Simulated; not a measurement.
## Charge state +1 of Cl_C in CaC2 (C2/c)

One charge state (+1) of a substitutional impurity in CaC2 (C2/c), run in a cell of 48 host atoms with 1 C taken out and 1 Cl put in.

Program: an electronic-structure code. Level of theory: plane-wave PAW DFT, PBEsol; relaxation and single points of a defect supercell at fixed charge in a uniform background. Results are calculated unless marked as measured.

## Step 1: Set-up

The cell holds 48 atoms: 16 Ca, 31 C and 1 Cl. Its edges and angles: a = 11.777 Å, b = 9.273 Å, c = 11.777 Å, α = 104.5°, β = 139.4°, γ = 93.2°. It derives from CaC2 (space group C2/c). Nearest the centre at fractional (0.461, 0.673, 0.573): Cl20 at 0.00 Å, C44 at 1.26 Å, Ca8 at 2.54 Å, Ca6 at 2.61 Å, Ca4 at 2.74 Å, Ca11 at 2.81 Å, Ca10 at 3.07 Å, C48 at 3.30 Å. The cell carries charge +1.

Screening for the image-charge correction: ε∞ = principal values (3.78, 4.25, 4.30), ε0 = principal values (8.72, 9.07, 9.94), computed on the host (DFPT, PBEsol).

The cell's shortest repeat is 8.2 Å.

## Step 2: Geometry, PBEsol

Each atom starts 0.08 Å or so off its site in a random direction. Forces are taken at the zone centre alone. The cell holds 1 electron fewer than the neutral one, with a uniform background that keeps it neutral on the whole.

A first try with fixed occupations did not converge (100 cycles in all, 22 s). This run has a Fermi–Dirac width of 0.01 eV.

Input file qp1.relax_smeared/input.yaml:

```yaml
crystal:
  lattice:
    - [-8.61654781, 4.08413079, 6.91167668]
    - [4.42274281, -4.08413079, 7.05344166]
    - [8.61654781, 4.08413079, -6.91167668]
  atoms:
    - { symbol: Ca, position: [0.03900783, 0.125, 0.41400783] }
    - { symbol: Ca, position: [0.03900783, 0.625, 0.91400783] }
    - { symbol: Ca, position: [0.28900783, 0.375, 0.91400783] }
    - { symbol: Ca, position: [0.28900783, 0.875, 0.41400783] }
    - { symbol: Ca, position: [0.53900783, 0.125, 0.91400783] }
    - { symbol: Ca, position: [0.53900783, 0.625, 0.41400783] }
    - { symbol: Ca, position: [0.78900783, 0.375, 0.41400783] }
    - { symbol: Ca, position: [0.78900783, 0.875, 0.91400783] }
    - { symbol: Ca, position: [0.21099217, 0.125, 0.08599217] }
    - { symbol: Ca, position: [0.21099217, 0.625, 0.58599217] }
    - { symbol: Ca, position: [0.46099217, 0.375, 0.58599217] }
    - { symbol: Ca, position: [0.46099217, 0.875, 0.08599217] }
    - { symbol: Ca, position: [0.71099217, 0.125, 0.58599217] }
    - { symbol: Ca, position: [0.71099217, 0.625, 0.08599217] }
    - { symbol: Ca, position: [0.96099217, 0.375, 0.08599217] }
    - { symbol: Ca, position: [0.96099217, 0.875, 0.58599217] }
    - { symbol: C, position: [0.21053537, 0.42292392, 0.07269635] }
    - { symbol: C, position: [0.21053537, 0.92292392, 0.57269635] }
    - { symbol: C, position: [0.46053537, 0.17292392, 0.07269635] }
    - { symbol: C, position: [0.46053537, 0.67292392, 0.57269635] }
    - { symbol: C, position: [0.71053537, 0.42292392, 0.57269635] }
    - { symbol: C, position: [0.71053537, 0.92292392, 0.07269635] }
    - { symbol: C, position: [0.96053537, 0.17292392, 0.57269635] }
    - { symbol: C, position: [0.96053537, 0.67292392, 0.07269635] }
    - { symbol: C, position: [0.14977243, 0.07707608, 0.28761145] }
    - { symbol: C, position: [0.14977243, 0.57707608, 0.78761145] }
    - { symbol: C, position: [0.39977243, 0.32707608, 0.78761145] }
    - { symbol: C, position: [0.39977243, 0.82707608, 0.28761145] }
    - { symbol: C, position: [0.64977243, 0.07707608, 0.78761145] }
    - { symbol: C, position: [0.64977243, 0.57707608, 0.28761145] }
    - { symbol: C, position: [0.89977243, 0.32707608, 0.28761145] }
    - { symbol: C, position: [0.89977243, 0.82707608, 0.78761145] }
    - { symbol: C, position: [0.10022757, 0.17292392, 0.21238855] }
    - { symbol: C, position: [0.10022757, 0.67292392, 0.71238855] }
    - { symbol: C, position: [0.35022757, 0.42292392, 0.71238855] }
    - { symbol: C, position: [0.35022757, 0.92292392, 0.21238855] }
    - { symbol: C, position: [0.60022757, 0.17292392, 0.71238855] }
    - { symbol: C, position: [0.60022757, 0.67292392, 0.21238855] }
    - { symbol: C, position: [0.85022757, 0.42292392, 0.21238855] }
    - { symbol: C, position: [0.85022757, 0.92292392, 0.71238855] }
    - { symbol: C, position: [0.03946463, 0.32707608, 0.92730365] }
    - { symbol: C, position: [0.03946463, 0.82707608, 0.42730365] }
    - { symbol: C, position: [0.28946463, 0.07707608, 0.92730365] }
    - { symbol: C, position: [0.28946463, 0.57707608, 0.42730365] }
    - { symbol: C, position: [0.53946463, 0.32707608, 0.42730365] }
    - { symbol: C, position: [0.53946463, 0.82707608, 0.92730365] }
    - { symbol: C, position: [0.78946463, 0.07707608, 0.42730365] }
    - { symbol: C, position: [0.78946463, 0.57707608, 0.92730365] }
  supercell: [1, 1, 1]
  defects: [{ substitution: { at: 19, symbol: Cl } }]
total_charge: 1
basis:
  ecutwfc: 420
  xc_grid: 2
hamiltonian:
  xc: pbesol
kpoints:
  mp_grid: { grid: [1, 1, 1] }
scf:
  occupations: { method: fermi_dirac, width: 0.01 }
  max_iter: 100
output:
  forces: true
  charged_corrections:
    epsilon: [[3.83, 0.0, 0.14], [0.0, 4.3, 0.0], [0.14, 0.0, 4.2]]
    static_epsilon: [[9.28, 0.0, -0.37], [0.0, 8.72, 0.0], [-0.37, 0.0, 9.73]]
relax:
  f_tol: 0.02
  max_steps: 80
  random_displacement: { amplitude: 0.08, seed: 5048 }
checkpoint:
  write: "../qp1.relax_smeared.run"
  compress: false
  write_wavefunctions: true
  write_every: 100000
```

On the command line:

```sh
> dft run input.yaml --threads 2 --pin off --max-ram 3768MiB --backend cpu --events-out ev --progress --plain --runs-dir out
```

Numbers of over 12 decimals in the logs are rounded to 6 here.

Log:

```text
[... repeated set-up lines and file paths are left out, and long positions are rounded to six places ...]
Engine: dft, x86_64-unknown-linux-gnu
Pseudopotentials: kind: paw
Pseudopotential: Ca, paw, valence charge 10, recommended cutoff 420 eV (normal), Ca.paw
Pseudopotential: C, paw, valence charge 4, recommended cutoff 420 eV (normal), C.paw
Pseudopotential: Cl, paw, valence charge 7, recommended cutoff 420 eV (normal), Cl.paw
Functional definition: PBEsol
  exchange = pbesol_x
  correlation = pbesol_c
Crystal: 48 atoms, lattice volume = 746.129 Å³
Basis set: ecut = 420 eV, 14601 PW (Γ), exchange–correlation on 160×128×160 points (8 copies of the dense FFT grid, shifted against one another)
Bands: 193, of which v1, the nominal top of the filled ones, is band 145 counted from 1 (144 counted from 0)
Symmetry: 1 space group operations
k-points: 1
Non-local potential: Ca, projectors of the file, l = 0: 3, l = 1: 2, l = 2: 2
Non-local potential: C, projectors of the file, l = 0: 2, l = 1: 2, l = 2: 1
Non-local potential: Cl, projectors of the file, l = 0: 2, l = 1: 2, l = 2: 2
PAW form: soft (Blöchl's): semilocal exchange-correlation on the pseudo side does not see the compensation charge
PAW frozen core: Ca, regenerated for the run's functional, and the local potential with it (the file was generated under x = pbe(κ = 0.804, μ = 0.219515), c = pbe(β = 0.066725))
PAW frozen core: C, regenerated for the run's functional, and the local potential with it (the file was generated under x = pbe(κ = 0.804, μ = 0.219515), c = pbe(β = 0.066725))
PAW frozen core: Cl, regenerated for the run's functional, and the local potential with it (the file was generated under x = pbe(κ = 0.804, μ = 0.219515), c = pbe(β = 0.066725))
PAW one-centre angular grid: Ca, 110 points (default); XC on 64 Gauss nodes
PAW one-centre angular grid: C, 110 points (default); XC on 64 Gauss nodes
PAW one-centre angular grid: Cl, 110 points (default); XC on 64 Gauss nodes
Initial density: superposition of atomic densities (neutral atoms scaled as one to the charged cell's electrons: chi_scale 0, normalization atom), corrected by the library's trained network
Initial wavefunctions: pseudopotential atomic-orbital guess
Functional: x = pbesol(κ = 0.804, μ = 0.123457), c = pbesol(β = 0.046)
SCF iter   1: F=—  HF=-37398.998572 eV  |F-HF|=—  |Δ(HF+E_count)|=         —  Δρ=1.36e-2  dr2=3.15e0  ethr=1.77e-3  ⟨swp⟩=7.0  Hψ=839  notcnv=0  defer=34
preconditioner: auto → Resta (q_TF=auto, 2.331 Å⁻¹)  ε∞=3.1  [insulator: Δε(μ)=0.464 eV  Ē_g=14.902 eV  σ=0.010 eV  W_gap=1.00  n_scr=162 (ndim 8)  ℏωp=21.8 eV  f_vac=0.000  D(μ)=0.00/eV (n_scr^D=0)  ε∞_Penn≈3.1]
SCF iter   2: F=—  HF=-37398.424172 eV  |F-HF|=—  |Δ(HF+E_count)|=   5.74e-1  Δρ=6.73e-3  dr2=5.43e-1  ethr=1.09e-3  ⟨swp⟩=3.0  Hψ=293  notcnv=0  defer=42
SCF iter   3: F=—  HF=-37398.410983 eV  |F-HF|=—  |Δ(HF+E_count)|=   1.32e-2  Δρ=1.90e-2  dr2=2.20e0  ethr=1.87e-4  ⟨swp⟩=3.0  Hψ=289  notcnv=0  defer=42  recentre
SCF iter   4: F=—  HF=-37398.358652 eV  |F-HF|=—  |Δ(HF+E_count)|=   5.23e-2  Δρ=4.98e-3  dr2=2.25e-1  ethr=1.87e-4  ⟨swp⟩=3.0  Hψ=360  notcnv=0  defer=41
SCF iter   5: F=—  HF=-37398.330146 eV  |F-HF|=—  |Δ(HF+E_count)|=   2.85e-2  Δρ=2.97e-3  dr2=5.27e-2  ethr=7.75e-5  ⟨swp⟩=2.0  Hψ=223  notcnv=0  defer=41
SCF iter   6: F=—  HF=-37398.327577 eV  |F-HF|=—  |Δ(HF+E_count)|=   2.57e-3  Δρ=2.50e-3  dr2=4.04e-2  ethr=1.82e-5  ⟨swp⟩=2.0  Hψ=153  notcnv=0  defer=41
SCF iter   7: F=—  HF=-37398.325033 eV  |F-HF|=—  |Δ(HF+E_count)|=   2.54e-3  Δρ=7.20e-4  dr2=2.27e-3  ethr=1.39e-5  ⟨swp⟩=2.0  Hψ=153  notcnv=0  defer=41
SCF iter   8: F=—  HF=-37398.324765 eV  |F-HF|=—  |Δ(HF+E_count)|=   2.68e-4  Δρ=2.98e-4  dr2=4.79e-4  ethr=7.84e-7  ⟨swp⟩=2.0  Hψ=206  notcnv=0  defer=41
SCF iter   9: F=—  HF=-37398.324740 eV  |F-HF|=—  |Δ(HF+E_count)|=   2.55e-5  Δρ=5.21e-5  dr2=1.43e-5  ethr=1.65e-7  ⟨swp⟩=2.0  Hψ=179  notcnv=0  defer=41
SCF iter  10: F=-37398.324732 eV  HF=-37398.324738 eV  |F-HF|=5.38e-6  |Δ(HF+E_count)|=   2.02e-6  Δρ=3.66e-5  dr2=8.42e-6  ethr=3.45e-9  ⟨swp⟩=4.0  Hψ=541  notcnv=0
SCF 1 converged in 10 iterations: F = -37398.324732 eV  dr2 = 8.42e-6
  greatest PAW one-centre occupation: 0.996 electrons in one spin orbital (limit 2), on the Ca atom at site 4 (counted from 0), in its partial waves of l = 0
relax step   1: F+E_penalty+E_count = -37398.32473225 eV  Δ(F+E_penalty+E_count) = +0.000e0 eV  max|allowed force component| = 2.443e1 eV/Å  Δτ_max = 0.0000 Å  (10 SCF iters, dr2 threshold 1.00e-5 eV, accepted)
[... the SCF cycles and remarks between the steps are left out from here to the last step ...]
relax step   2: F+E_penalty+E_count = -37407.40809442 eV  Δ(F+E_penalty+E_count) = -9.083e0 eV  max|allowed force component| = 9.526e0 eV/Å  Δτ_max = 0.1949 Å  (8 SCF iters, dr2 threshold 1.00e-4 eV, accepted)
relax step   3: F+E_penalty+E_count = -37408.88406551 eV  Δ(F+E_penalty+E_count) = -1.476e0 eV  max|allowed force component| = 3.669e0 eV/Å  Δτ_max = 0.1929 Å  (6 SCF iters, dr2 threshold 1.00e-4 eV, accepted)
relax step   4: F+E_penalty+E_count = -37409.27711391 eV  Δ(F+E_penalty+E_count) = -3.930e-1 eV  max|allowed force component| = 1.252e0 eV/Å  Δτ_max = 0.1941 Å  (6 SCF iters, dr2 threshold 1.00e-4 eV, accepted)
relax step   5: F+E_penalty+E_count = -37409.61498977 eV  Δ(F+E_penalty+E_count) = -3.379e-1 eV  max|allowed force component| = 8.976e-1 eV/Å  Δτ_max = 0.2000 Å  (6 SCF iters, dr2 threshold 1.00e-4 eV, accepted)
relax step   6: F+E_penalty+E_count = -37410.23110199 eV  Δ(F+E_penalty+E_count) = -6.161e-1 eV  max|allowed force component| = 1.859e0 eV/Å  Δτ_max = 0.1949 Å  (6 SCF iters, dr2 threshold 9.38e-5 eV, accepted)
relax step   7: F+E_penalty+E_count = -37411.13254648 eV  Δ(F+E_penalty+E_count) = -9.014e-1 eV  max|allowed force component| = 2.960e0 eV/Å  Δτ_max = 0.1998 Å  (6 SCF iters, dr2 threshold 1.00e-4 eV, accepted)
relax step   8: F+E_penalty+E_count = -37411.78298588 eV  Δ(F+E_penalty+E_count) = -6.504e-1 eV  max|allowed force component| = 2.843e0 eV/Å  Δτ_max = 0.1575 Å  (6 SCF iters, dr2 threshold 1.00e-4 eV, accepted)
relax step   9: F+E_penalty+E_count = -37412.03831651 eV  Δ(F+E_penalty+E_count) = -2.553e-1 eV  max|allowed force component| = 5.038e0 eV/Å  Δτ_max = 0.1948 Å  (6 SCF iters, dr2 threshold 1.00e-4 eV, accepted)
relax step  10: F+E_penalty+E_count = -37412.36550193 eV  Δ(F+E_penalty+E_count) = -3.272e-1 eV  max|allowed force component| = 1.210e0 eV/Å  Δτ_max = 0.2000 Å  (6 SCF iters, dr2 threshold 1.00e-4 eV, accepted)
relax step  11: F+E_penalty+E_count = -37412.45770483 eV  Δ(F+E_penalty+E_count) = -9.220e-2 eV  max|allowed force component| = 6.477e-1 eV/Å  Δτ_max = 0.2000 Å  (6 SCF iters, dr2 threshold 9.15e-5 eV, accepted)
relax step  12: F+E_penalty+E_count = -37412.50327334 eV  Δ(F+E_penalty+E_count) = -4.557e-2 eV  max|allowed force component| = 5.433e-1 eV/Å  Δτ_max = 0.1086 Å  (6 SCF iters, dr2 threshold 2.62e-5 eV, accepted)
relax step  13: F+E_penalty+E_count = -37412.51989319 eV  Δ(F+E_penalty+E_count) = -1.662e-2 eV  max|allowed force component| = 3.774e-1 eV/Å  Δτ_max = 0.0428 Å  (6 SCF iters, dr2 threshold 8.46e-5 eV, accepted)
relax step  14: F+E_penalty+E_count = -37412.52696224 eV  Δ(F+E_penalty+E_count) = -7.069e-3 eV  max|allowed force component| = 1.337e-1 eV/Å  Δτ_max = 0.0181 Å  (6 SCF iters, dr2 threshold 6.87e-5 eV, accepted)
relax step  15: F+E_penalty+E_count = -37412.52940208 eV  Δ(F+E_penalty+E_count) = -2.440e-3 eV  max|allowed force component| = 4.210e-2 eV/Å  Δτ_max = 0.0225 Å  (6 SCF iters, dr2 threshold 2.24e-6 eV, accepted)
relax step  16: F+E_penalty+E_count = -37412.53025971 eV  Δ(F+E_penalty+E_count) = -8.576e-4 eV  max|allowed force component| = 7.094e-2 eV/Å  Δτ_max = 0.0159 Å  (6 SCF iters, accepted)
relax step  17: F+E_penalty+E_count = -37412.53084169 eV  Δ(F+E_penalty+E_count) = -5.820e-4 eV  max|allowed force component| = 5.268e-2 eV/Å  Δτ_max = 0.0063 Å  (6 SCF iters, dr2 threshold 4.99e-7 eV, accepted)
relax step  18: F+E_penalty+E_count = -37412.53112110 eV  Δ(F+E_penalty+E_count) = -2.794e-4 eV  max|allowed force component| = 1.969e-2 eV/Å  Δτ_max = 0.0056 Å  (6 SCF iters, dr2 threshold 1.53e-6 eV, accepted)
iter 1 solved again at ethr=2.14e-12 eV; its pass at ethr=3.10e-3 eV (dr2=6.21e-9 eV) is discarded
SCF iter   1: F=—  HF=-37412.531157 eV  |F-HF|=—  |Δ(HF+E_count)|=         —  Δρ=1.35e-6  dr2=6.65e-9  ethr=2.14e-12  ⟨swp⟩=2.0  Hψ=681  notcnv=0  defer=41
iter 2 did not close the SCF: its close was put off for the readings that it lacked (scf_convergence_deferred on its scf_iter line)
SCF iter   2: F=-37412.531121 eV  HF=-37412.531121 eV  |F-HF|=1.67e-9  |Δ(HF+E_count)|=   3.61e-5  Δρ=6.24e-7  dr2=1.46e-9  ethr=2.14e-12  ⟨swp⟩=3.0  Hψ=424  notcnv=0  defer=41
iter 3 did not close the SCF: its close was put off for the readings that it lacked (scf_convergence_deferred on its scf_iter line)
SCF iter   3: F=-37412.531121 eV  HF=-37412.531121 eV  |F-HF|=8.51e-10  |Δ(HF+E_count)|=   1.11e-9  Δρ=4.08e-7  dr2=6.11e-10  ethr=1.00e-12  ⟨swp⟩=1.0  Hψ=152  notcnv=0  defer=41
iter 4 did not close the SCF: its close was put off for the readings that it lacked (scf_convergence_deferred on its scf_iter line)
SCF iter   4: F=-37412.531121 eV  HF=-37412.531121 eV  |F-HF|=7.28e-12  |Δ(HF+E_count)|=  9.68e-10  Δρ=6.37e-8  dr2=2.39e-11  ethr=1.00e-12  ⟨swp⟩=1.0  Hψ=152  notcnv=0  defer=41
iter 5 did not close the SCF: its close was put off for the readings that it lacked (scf_convergence_deferred on its scf_iter line)
SCF iter   5: F=-37412.531121 eV  HF=-37412.531121 eV  |F-HF|=0.00e0  |Δ(HF+E_count)|=  7.28e-12  Δρ=5.30e-8  dr2=8.38e-12  ethr=1.00e-12  ⟨swp⟩=1.0  Hψ=152  notcnv=0  defer=41
SCF iter   6: F=-37412.531121 eV  HF=-37412.531121 eV  |F-HF|=1.46e-11  |Δ(HF+E_count)|=  7.28e-12  Δρ=4.22e-8  dr2=4.71e-12  ethr=1.00e-12  ⟨swp⟩=1.0  Hψ=349  notcnv=0
SCF 19 converged in 6 iterations: F = -37412.531121 eV  dr2 = 4.71e-12
relax step  19: F+E_penalty+E_count = -37412.53112110 eV  Δ(F+E_penalty+E_count) = -1.033e-9 eV  max|allowed force component| = 1.968e-2 eV/Å  Δτ_max = 0.0000 Å  (6 SCF iters, accepted)
NSCF: frozen V_eff on 1 k-points
the band table was solved once a step of the walk had ended and its energy, with any forces and stress, was formed, with the checks that follow a solve (905 applications of the Hamiltonian). They found nothing against the state; [...]
SCF converged after 6 iterations
Free energy (F): -37412.531121 eV
Harris-Foulkes:  -37412.531121 eV  (|F-HF|=1.46e-11)
Internal energy: -37412.531121 eV  (E = F + TS)
E sigma→0 (E₀):  -37412.531121 eV
Fermi energy:    6.263435 eV
--- Per-component energies (eV) ---
  E_band       = -2323.113689
  E_kinetic    = 7277.088516
  E_local      = -15189.221222  (includes V_loc(G=0)·N_el)
  E_nonlocal   = 1932.097626
  E_hartree    = 4763.089994
  E_xc         = -3726.336613
  E_vxc        = -4642.294122  (∫ρ·V_xc dr)
  E_paw        = -16972.717189  (= ΣΔE_a)
  E_vpaw       = -1226.964687  (= ΣTr[D̂ρ^β])
  E_aug_tail   = 0.000217  (compensation charges beyond the density's cutoff)
  E_ewald      = -15499.165707
  E_core_change = 2.633257  (= ΣΔE_core)
  E_smearing   = -0.000000  (= −TS)
  E_closure    = 0.000000  (closes the sum)
  E_deformation_potential = 14.669685  (in the stress; not in F)
  Σ components = -37412.531121   (vs F -37412.531121, Δ=0.00e0)
--- Forces (eV/Å), atoms counted from 1 ---
  atom   1  Ca    -0.00016728     0.00035357     0.00122536
  atom   2  Ca    -0.00115573     0.00138969    -0.00291658
  [... 1 atom left out ...]
  atom   4  Ca     0.00050592    -0.00176479     0.00045018
  [... 1 atom left out ...]
  atom   6  Ca     0.00168760    -0.00030910    -0.00244705
  [... 1 atom left out ...]
  atom   8  Ca     0.00095623    -0.00002958    -0.00156846
  [... 1 atom left out ...]
  atom  10  Ca    -0.00208290     0.00146827     0.00033121
  atom  11  Ca     0.00146357    -0.00539848    -0.00032124
  [... 8 atoms left out ...]
  atom  20  Cl     0.00329880     0.00837231     0.00120888
  [... 8 atoms left out ...]
  atom  29  C      0.00017994     0.00153484    -0.00227201
  [... 14 atoms left out ...]
  atom  44  C      0.01867532    -0.00138957    -0.00342417
  [... 1 atom left out ...]
  atom  46  C     -0.00103875    -0.00213475    -0.00076863
  [... 1 atom left out ...]
  atom  48  C     -0.00294504     0.00083061    -0.00434272
  max |Σ_I F_I| component: 1.67e-5 eV/Å
--- Charged-cell corrections in eV (Makov–Payne, q = +1.000 e, ε = [[9.280, 0.000, -0.370], [0.000, 8.720, 0.000], [-0.370, 0.000, 9.730]]) ---
  F (periodic)     = -37412.531121  (uncorrected; the corrections below are reported, never added to it)
  E_corr1          = +0.240579  (monopole, q²α_M/2ε̄L, of the cell on which ε is isotropic)
  F Makov-Payne    = -37412.290542  (F + E_corr1; no measured alignment; for a localised charge, not one spread in a band: unchecked)
  no potential alignment in this run, which stands beside a crystal: run the host's input off dft write-host-input, and read the two finished runs by dft place-levels (neither reads a slab, a wire or a sheet, whose cell leaves a vacuum)
--- Band table (eV) ---
  k-point 0: bands = ["-33.7068", "-33.5799", "-33.5553", "-33.4214", [... 185 left out ...] "11.5114", "11.5283", "11.5824", "11.6279"]
--- Relaxed structure (19 steps of the walk, 19 accepted, 0 SCFs on fresh bases) ---
  F+E_penalty+E_count = -37412.53112110 eV   max|allowed force component| = 1.968e-2 eV/Å
  atoms:
    - { symbol: Ca, position: [0.036839, 0.122023, 0.411997] }
    - { symbol: Ca, position: [0.046455, 0.633071, 0.923876] }
    [... 1 atom left out ...]
    - { symbol: Ca, position: [0.281139, 0.878710, 0.398700] }
    [... 1 atom left out ...]
    - { symbol: Ca, position: [0.562257, 0.637790, 0.426364] }
    [... 1 atom left out ...]
    - { symbol: Ca, position: [0.812655, 0.887779, 0.936401] }
    [... 1 atom left out ...]
    - { symbol: Ca, position: [0.201817, 0.623590, 0.587073] }
    - { symbol: Ca, position: [0.463609, 0.351191, 0.585963] }
    [... 8 atoms left out ...]
    - { symbol: Cl, position: [0.448350, 0.636843, 0.564099] }
    [... 8 atoms left out ...]
    - { symbol: C, position: [0.645569, 0.061862, 0.781140] }
    [... 14 atoms left out ...]
    - { symbol: C, position: [0.220693, 0.587494, 0.277808] }
    [... 1 atom left out ...]
    - { symbol: C, position: [0.535229, 0.823621, 0.923628] }
    [... 1 atom left out ...]
    - { symbol: C, position: [0.783909, 0.564217, 0.916540] }
```

It took 72 s on 2 threads of Intel Xeon Platinum 8488C (Sapphire Rapids), shared host; peak memory 0.93 GiB; 2.3 min of CPU time.

[end of part 1 of 2]

[Logs are printed without paths, hosts, clocks, repeated set-up lines and the standing remarks that a program may print on its own settings, such as how far it seeks lower states.]

[Hosts, paths, dates, database ids (printed as entryN), source tags and the programs' standing remarks are cut or masked in the printed files.]

[A defect's name tells the site on which it was built; relaxed atoms can leave that site.]

[For some hosts the program warned that the k-mesh of the response run may be too coarse for force constants and the static dielectric constant; such warnings are not shown here.]
